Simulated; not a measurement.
# The substitutional impurity Se_P in GaP (F-43m) at charge +1, part 2 of 2

Aim: the structure, spin and electronic states of Se_P in GaP (F-43m) with charge +1. The model is a cell of 54 host atoms with 1 P taken out and 1 Se put in.

Plane-wave PAW DFT, r2SCAN and HSE06; relaxation and single points of a defect supercell at fixed charge in a uniform background.

So far: Set-up; Geometry, r2SCAN; Single point on the relaxed structure.

### Step 3. Single point on the relaxed structure (continued)

Level of this step: plane-wave PAW DFT, r2SCAN; single point of a supercell at fixed charge in a uniform background; PAW set soft_1.

From eigenstates.tsv, first k-point; energies on the run's zero. The participation number counts the atoms that a state is spread over, of 54; bands count from 0.

```
spin  band  energy (eV)  occupation  participation  largest share on  share
both   242        6.002        2.00           40.2               P10   0.04
both   243        6.048        2.00           43.6               P52   0.04
both   244        6.231        2.00           44.4               P52   0.03
both   245        6.232        2.00           44.4               P52   0.03
both   246        6.801        2.00           41.4               P42   0.03
both   247        6.801        2.00           41.4                P4   0.03
both   248        8.874        0.00           28.0              Ga33   0.07
both   249        9.078        0.00           48.1                P6   0.03
both   250        9.120        0.00           53.3              Ga45   0.02
both   251        9.120        0.00           53.3              Ga49   0.03
both   252        9.266        0.00           40.7              Se26   0.05
```

Under r2SCAN at the first k-point of a 2×2×2 shifted mesh, the highest filled state is spread over 41 of 54 atoms, and the lowest empty one, 2.07 eV above it, is spread over 28 of 54 atoms.

### Step 4. Single point, HSE06

Exact exchange opens the gap and lessens the self-interaction that spreads bound carriers; this run is a single point, since a relaxation would cost many times more. This run also reports how far each state near the gap is spread.

Input file qp1.hybm/input.yaml:

```yaml
crystal:
  checkpoint: "../qp1.relax.run"
  host: checkpoint
total_charge: 1
basis:
  ecutwfc: 420
  xc_grid: 2
hamiltonian:
  xc: hse06
  pseudopotentials: { kind: paw, paw: { folder: soft_1 } }
kpoints:
  mp_grid: { grid: [2, 2, 2], shift: [0.5, 0.5, 0.5] }
scf:
  occupations: { method: fixed }
  max_iter: 60
output:
  forces: true
  charged_corrections:
    epsilon: 10.68
    static_epsilon: 12.72
    defect_position: [0.583333, 0.583333, 0.25]
  eigenvalues: true
  eigenstates: { localisation: true }
checkpoint:
  write: "../qp1.hybm.run"
  compress: false
  write_wavefunctions: false
  write_every: 100000
```

On the command line:

```sh
dft run input.yaml --threads 32 --pin off --max-ram 84787MiB --backend cuda --events-out ev --progress --plain --runs-dir out --max-vram 78GiB
```

Numbers of over 12 decimals in the logs are rounded to 6 here.

Log:

```text
[...]
davidson cushion auto → on  (no smearing: the cushion is to keep the highest requested band from converging to the state above it; pin scf.eigensolver.cushion to override)
[...]
Crystal: 54 atoms, lattice volume = 1093.658 Å³
Basis set: ecut = 420 eV, 21331 PW (Γ), exchange–correlation on 160×160×160 points (8 copies of the dense FFT grid, shifted against one another)
Bands: 302, of which v1, the nominal top of the filled ones, is band 248 counted from 1 (247 counted from 0)
Symmetry: 1 space group operations
[...]
k-points: 4 of 8 (time reversal used)
[...]
SCF iter   1: F=—  HF=-127295.585635 eV  |Δ(HF+E_count)|=         —  Δρ=5.07e-2  dr2=3.13e1  Hψ=3752
[...]
SCF iter   2: F=—  HF=-127292.732984 eV  |Δ(HF+E_count)|=    2.85e0  Δρ=2.66e-2  dr2=1.81e1  Hψ=3644
[...]
SCF 3 converged in 8 iterations: F = -127318.867319 eV  dr2 = 1.14e-8
[...]
hybrid outer 2: dexx = +3.338e-5 eV, tail = 7.29e-7 eV, Δε = 3.85e-3 eV (about 1.19e-4 eV left of the loop's levels), ΔF = 6.05e-3 eV/Å (tail 9.33e-4)
hybrid SCF converged: 2 outer / 16 inner (+8 warm-up), last move |dexx| = 3.34e-5 eV, tail = 7.29e-7 eV
Stability not checked: this state was not tested for a lower state beside it, because the functional holds exact exchange (a hybrid, or Hartree-Fock), whose exchange loop this test does not read (fock_operator; see scf.lower_state_search)
Free energy (F): -127318.867312 eV
[...]
Internal energy: -127318.867312 eV  (E = F + TS)
E sigma→0 (E₀):  -127318.867312 eV
Fermi energy:    6.549997 eV
[...]
--- Forces (eV/Å), atoms counted from 1 ---
  atom   1  Ga     0.00466293    -0.00002340     0.00762260
  atom   2  P     -0.00253068    -0.00510350     0.00273436
  [... 4 atoms left out ...]
  [... 48 more lines of this table ...]
  max |Σ_I F_I| component: 5.02e-5 eV/Å
[...]
E_corr1          = +0.188986  (monopole, q²α_M/2εL)
[...]
--- Band table (eV) ---
[...]
```

Run time: 20 s. Hardware: 1 × NVIDIA GB200 with 32 threads of Arm Neoverse V2, shared host; peak memory 4.2 GiB; 1.8 min of CPU time.

In the SCF lines HF is the Harris–Foulkes energy and dr2 the Hartree energy of the density residual, in eV; the loop may stop once dr2 is under the threshold and the program's other checks hold. Hψ counts applications of the Hamiltonian.

Under HSE06 at a 2×2×2 shifted mesh the largest force component on this structure is 0.03 eV/Å.

Under HSE06 at the first k-point of a 2×2×2 shifted mesh, the highest filled state is spread over 41 of 54 atoms, and the lowest empty one, 2.52 eV above it, is spread over 28 of 54 atoms.

From the caveats of place-levels on the HSE06 run of this state at a 2×2×2 shifted mesh, each cut to its opening words:

- charge +1: how wide its charge is, is not read beside other atoms or cores, and a band state would take no correction

### Step 5. Outcome

- charge: +1
- total moment: none, the run has no spin polarisation
- energy gained in the first finished relaxation of this state as set up: 1.64 eV, from the randomly displaced start
- largest displacement from the ideal sites (r2SCAN): 0.16 Å
- neighbours of Se26 (r2SCAN): Ga 2.52, Ga 2.52, Ga 2.52, Ga 2.52, P 3.87, P 3.87, P 3.87, P 3.87, P 3.87, P 3.87, P 3.87, P 3.87, P 3.87, P 3.87 Å
- correction by place-levels, image charge and alignment (HSE06): 0.23 eV
- move of Se26 off its site: 0.00 Å
- highest filled state at the first k-point (r2SCAN, 2×2×2 shifted mesh): spread over 41 of 54 atoms
- lowest empty state at the first k-point (r2SCAN, 2×2×2 shifted mesh): 2.07 eV above it, spread over 28 of 54 atoms
- highest filled state at the first k-point (HSE06, 2×2×2 shifted mesh): spread over 41 of 54 atoms
- lowest empty state at the first k-point (HSE06, 2×2×2 shifted mesh): 2.52 eV above it, spread over 28 of 54 atoms

At charge +1 the cell relaxes by 1.64 eV from its start (a figure that depends in part on that start) in its first finished relaxation; after the last one (r2SCAN) atoms stand up to 0.16 Å from the ideal sites; at the first k-point (r2SCAN, 2×2×2 shifted mesh) the highest filled state is spread over 41 of 54 atoms and the lowest empty one lies 2.07 eV above it. place-levels (HSE06) holds charge +1 at 0 μB, and puts (+1/0) at 2.19 eV above the valence top, with a gap of 2.29 eV. The energy fell by 1.644 eV from the randomly displaced start; against the sites as typed, Ga33 ends farthest off, by 0.16 Å, once the mean shift is taken out. Limits (r2SCAN results): r2SCAN makes the gap too small and tends to spread out bound carriers.

[Logs are printed without paths, hosts, clocks, repeated set-up lines and the standing remarks that a program may print on its own settings, such as how far it seeks lower states.]

[Hosts, paths, dates, database ids (printed as entryN), source tags and the programs' standing remarks are cut or masked in the printed files.]

[A defect's name tells the site on which it was built; relaxed atoms can leave that site.]

[For some hosts the program warned that the k-mesh of the response run may be too coarse for force constants and the static dielectric constant; such warnings are not shown here.]
